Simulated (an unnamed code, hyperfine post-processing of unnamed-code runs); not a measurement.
# Muon sites in BaF2, part 2 of 2

Aim: the sites at which an implanted muon comes to rest in BaF2, and what a muon-spin experiment would see there. The muon is a hydrogen atom in the runs.

unnamed code; PBE.

So far. Step 2 (Start at (0.057, 0.655, 0.379), cell charge +1): With ¹⁹F at 1.10 Å and ¹⁹F at 1.20 Å as the nearest spin-1/2 nuclei, the zero-field signal is simulated from their dipoles alone. Step 3 (Start at (0.057, 0.655, 0.379), neutral cell): Nearest to the muon at the end: F 1.78 Å, F 2.31 Å, F 2.32 Å, F 2.32 Å, Ba 2.44 Å, Ba 2.64 Å. The cell keeps 1.00 μB; muon coupling A_iso 4153 MHz.

**5. Start at (0.684, 0.871, 0.242), neutral cell**

Level of this step: DFT, PBE, plane-wave PAW, PAW set soft_2, collinear spin, scalar-relativistic (unnamed code).

The electron is added to the relaxed positive state, to see whether it binds there.

The input, input.yaml:

```yaml
crystal:
  lattice:
    - [6.71352662, 0.0, 0.0]
    - [0.0, 0.0, -7.97851119]
    - [0.0, 8.10521782, 0.0]
  atoms:
    - { symbol: Ba, position: [0.7551393963, 0.582867328, 0.3939452674] }
    - { symbol: Ba, position: [0.7567557643, 0.6218677862, 0.8773691321] }
    - { symbol: Ba, position: [0.7691576659, 0.1530339681, 0.0987128703] }
    - { symbol: Ba, position: [0.7384605433, 0.1055651846, 0.6118451195] }
    - { symbol: Ba, position: [0.2582433393, 0.3874157421, 0.133672433] }
    - { symbol: Ba, position: [0.2517531601, 0.386259346, 0.6378395493] }
    - { symbol: Ba, position: [0.2383727452, 0.8806234737, 0.3743961956] }
    - { symbol: Ba, position: [0.2434848355, 0.8915318529, 0.8648121206] }
    - { symbol: F, position: [0.5680673608, 0.8348217343, 0.1547084623] }
    - { symbol: F, position: [0.5220700484, 0.8323000581, 0.6193467276] }
    - { symbol: F, position: [0.1474864943, 0.0666087326, 0.1228291091] }
    - { symbol: F, position: [0.1298425396, 0.0701861292, 0.6154357902] }
    - { symbol: F, position: [0.8120553244, 0.9143729209, 0.3381841843] }
    - { symbol: F, position: [0.8534463914, 0.9357107943, 0.872205793] }
    - { symbol: F, position: [0.4805874788, 0.1668194856, 0.3615369264] }
    - { symbol: F, position: [0.4714382285, 0.1656701496, 0.8705061465] }
    - { symbol: F, position: [0.3621715568, 0.5685333484, 0.3854169876] }
    - { symbol: F, position: [0.3623142083, 0.5829454434, 0.8840705658] }
    - { symbol: F, position: [0.9673252193, 0.3146835915, 0.3724438098] }
    - { symbol: F, position: [0.9804377683, 0.3417440618, 0.885821981] }
    - { symbol: F, position: [0.6404606642, 0.4479706337, 0.124787156] }
    - { symbol: F, position: [0.6434913199, 0.4173715968, 0.6432986934] }
    - { symbol: F, position: [0.0300895934, 0.6655061397, 0.1416673963] }
    - { symbol: F, position: [0.0277533737, 0.6742350356, 0.6230493078] }
    - { symbol: H, position: [0.6836349799, 0.8714954631, 0.2420982751], spin: 0.8 }
magnetization:
  spin_polarized: true
kpoints:
  mp_grid: { grid: [2, 2, 2] }
scf:
  lower_state_search: "off"
  occupations: { method: fermi_dirac, width: 0.02 }
hamiltonian:
  xc: pbe
output:
  efg: { contact_densities: true, quadrupole_moments_barn: { Ba: 0.236 } }
  forces: true
# [... lines on directions and stored grids left out ...]
relax:
  f_tol: 0.03
  max_steps: 35
```

The run is started by

```console
dft run input.yaml --threads 2 --pin off --max-ram 5120MiB --backend cpu --events-out ev --progress --plain --runs-dir out
```

Numbers of over 12 decimals in the logs are rounded to 6 here.

Log:

```text
[...]
Crystal: 25 atoms, lattice volume = 434.147 Å³
Basis set: ecut = 420 eV, 8463 PW (Γ), exchange–correlation on 90×108×120 points (8 copies of the dense FFT grid, shifted against one another)
Bands: 122, of which v1, the nominal top of the filled ones, is band 97 counted from 1 (96 counted from 0)
Symmetry: 1 space group operations
[...]
k-points: 8
[...]
Starting moments: Σ|m| = 0.8 μB on 1 of 25 sites
[...]
SCF iter   1: F=—  HF=-60616.186056 eV  |F-HF|=—  |Δ(HF+E_count)|=         —  Δρ=8.08e-2 (↑8.08e-2 ↓7.91e-2)  dr2=1.05e2  dr2_m=2.42e-1  M=0.009 μB ∫|m|=0.201 μB  β_m=0.30  ethr=3.10e-3  ⟨swp⟩=11.2  Hψ=11768  notcnv=0  defer=81
[...]
- { symbol: Ba, position: [0.743143, 0.116114, 0.615618] }
    - { symbol: Ba, position: [0.238203, 0.384675, 0.125461] }
    - { symbol: Ba, position: [0.241914, 0.386637, 0.633851] }
    - { symbol: Ba, position: [0.265425, 0.885488, 0.346700] }
    - { symbol: Ba, position: [0.235086, 0.893131, 0.846205] }
    - { symbol: F, position: [0.638403, 0.819666, 0.204954] }
    - { symbol: F, position: [0.529688, 0.834663, 0.605543] }
    - { symbol: F, position: [0.117398, 0.072529, 0.110754] }
    - { symbol: F, position: [0.138229, 0.075594, 0.597719] }
    - { symbol: F, position: [0.874386, 0.928608, 0.371291] }
    - { symbol: F, position: [0.850960, 0.936847, 0.862672] }
    - { symbol: F, position: [0.488452, 0.168665, 0.360551] }
    - { symbol: F, position: [0.450639, 0.184406, 0.851947] }
[...]
- { symbol: F, position: [0.624932, 0.441421, 0.126096] }
    - { symbol: F, position: [0.629293, 0.424274, 0.645691] }
    - { symbol: F, position: [0.016401, 0.656289, 0.140570] }
    - { symbol: F, position: [0.0099309, 0.657786, 0.635438] }
    - { symbol: H, position: [0.757351, 0.873768, 0.283825] }
[key lines of the parts left out:]
SCF converged after 9 iterations
Magnetization: 0.9966 μB (96.9983 up, 96.0017 down)
Free energy (F): -60589.753188 eV
Fermi energy:    11.089487 eV
```

The job ended after 16 min (2 threads of Arm Neoverse V1, shared host; peak memory 1.3 GiB).

Relaxation path:

```tsv
step	energy less that of the first step (eV)	largest force component (eV/Å)
1	0.0000	0.3109
2	-0.0178	0.4677
3	-0.1043	0.2398
4	-0.1350	0.2308
5	-0.1530	0.1412
6	-0.1758	0.3093
7	-0.1396	0.5585
8	-0.2234	0.0515
9	-0.2370	0.1272
10	-0.2394	0.1039
11	-0.2159	0.1591
12	-0.2436	0.1171
13	-0.2423	0.0603
14	-0.2452	0.0547
15	-0.2427	0.0714
16	-0.2464	0.0078
```

Relaxation steps 7, 11, 13, 15 were tried and not accepted.

The atoms that moved most (Å):

```tsv
atom	dx	dy	dz	length
F9	0.472	0.407	0.121	0.635
H25	0.495	0.338	-0.018	0.600
F13	0.418	0.268	-0.114	0.510
Ba7	0.182	-0.224	-0.039	0.291
F16	-0.140	-0.150	-0.149	0.254
Ba3	-0.213	-0.061	0.098	0.242
F11	-0.202	-0.098	-0.047	0.229
F24	-0.120	0.100	0.131	0.204
```

Final coordinates:

```xyz
25
Lattice="6.7135 0.0000 0.0000 0.0000 0.0000 -7.9785 0.0000 8.1052 0.0000" Properties=species:S:1:pos:R:3 pbc="T T T"
Ba    5.0524    3.2310   -4.6090
Ba    4.9449    7.1804   -5.0154
Ba    4.9505    0.7394   -1.1233
Ba    4.9891    4.9897   -0.9264
Ba    1.5992    1.0169   -3.0691
Ba    1.6241    5.1375   -3.0848
Ba    1.7819    2.8101   -7.0649
Ba    1.5783    6.8587   -7.1259
F     4.2859    1.6612   -6.5397
F     3.5561    4.9081   -6.6594
F     0.7882    0.8977   -0.5787
F     0.9280    4.8446   -0.6031
F     5.8702    3.0094   -7.4089
F     5.7129    6.9921   -7.4746
F     3.2792    2.9223   -1.3457
F     3.0254    6.9052   -1.4713
F     2.3611    3.0778   -4.5062
F     2.3034    7.1219   -4.6187
F     6.4817    3.0614   -2.5276
F     6.4277    7.0778   -2.6490
F     4.1955    1.0220   -3.5219
F     4.2248    5.2335   -3.3851
F     0.1101    1.1394   -5.2362
F     0.0667    5.1504   -5.2482
H     5.0845    2.3005   -6.9714
```

Nearest to the muon at the end: F 1.11 Å, F 1.15 Å, Ba 2.54 Å, Ba 2.64 Å, F 2.72 Å, F 3.03 Å. The cell keeps 1.00 μB; muon coupling A_iso 29.47 MHz.

**6. The sites together**

```tsv
start	cell charge	energy above the lowest of this charge (eV)	nearest atoms (Å)	A_iso (MHz)	Δ (μs⁻¹)
1	+1	0.00	F 1.10, F 1.20	-	1.531
1	0	0.00	F 1.78, F 2.31	4153	-
2	+1	0.00	F 1.09, F 1.21	-	1.534
2	0	1.46	F 1.11, F 1.15	29.47	-
```

**7. What came out**

- lowest site found, positive muon: F 1.10, F 1.20 Å; Δ 1.531 μs⁻¹
- lowest site found, muonium: F 1.78, F 2.31 Å; A_iso 4153 MHz

In words: The positive muon sits between two fluorines, the F–μ–F state. The lowest neutral state keeps 93 % of free muonium's measured coupling (4463 MHz, which PBE overshoots by a few per cent), a compact atom in a cage. In zero field the polarisation of the positive muon would oscillate slowly, by dipolar coupling to the two nearest spins. Free of nuclear spins, muonium would precess near 14 MHz per mT in a weak transverse field; couplings to neighbouring nuclei split and damp that line. Two starts end with the same nearest neighbours, probably on sites alike in the crystal; the cell's shape and the force tolerance can still part their energies a little. Only a few starting points were tried, so a lower site may exist. The muon is held at rest: its zero-point motion, several tenths of an eV, can reorder sites and changes contact couplings. A charged cell sits in a uniform background, and the muon's images lie only 6.7 Å apart, which can shift site energies by tenths of an eV. Semilocal functionals tend to spread the electron of a neutral centre too far.

[Logs are printed without paths, hosts, clocks, repeated set-up lines and the standing remarks that a program may print on its own settings, such as how far it seeks lower states.]

[Hosts, paths, dates, database ids (printed as entryN), source tags and the programs' standing remarks are cut or masked in the printed files.]
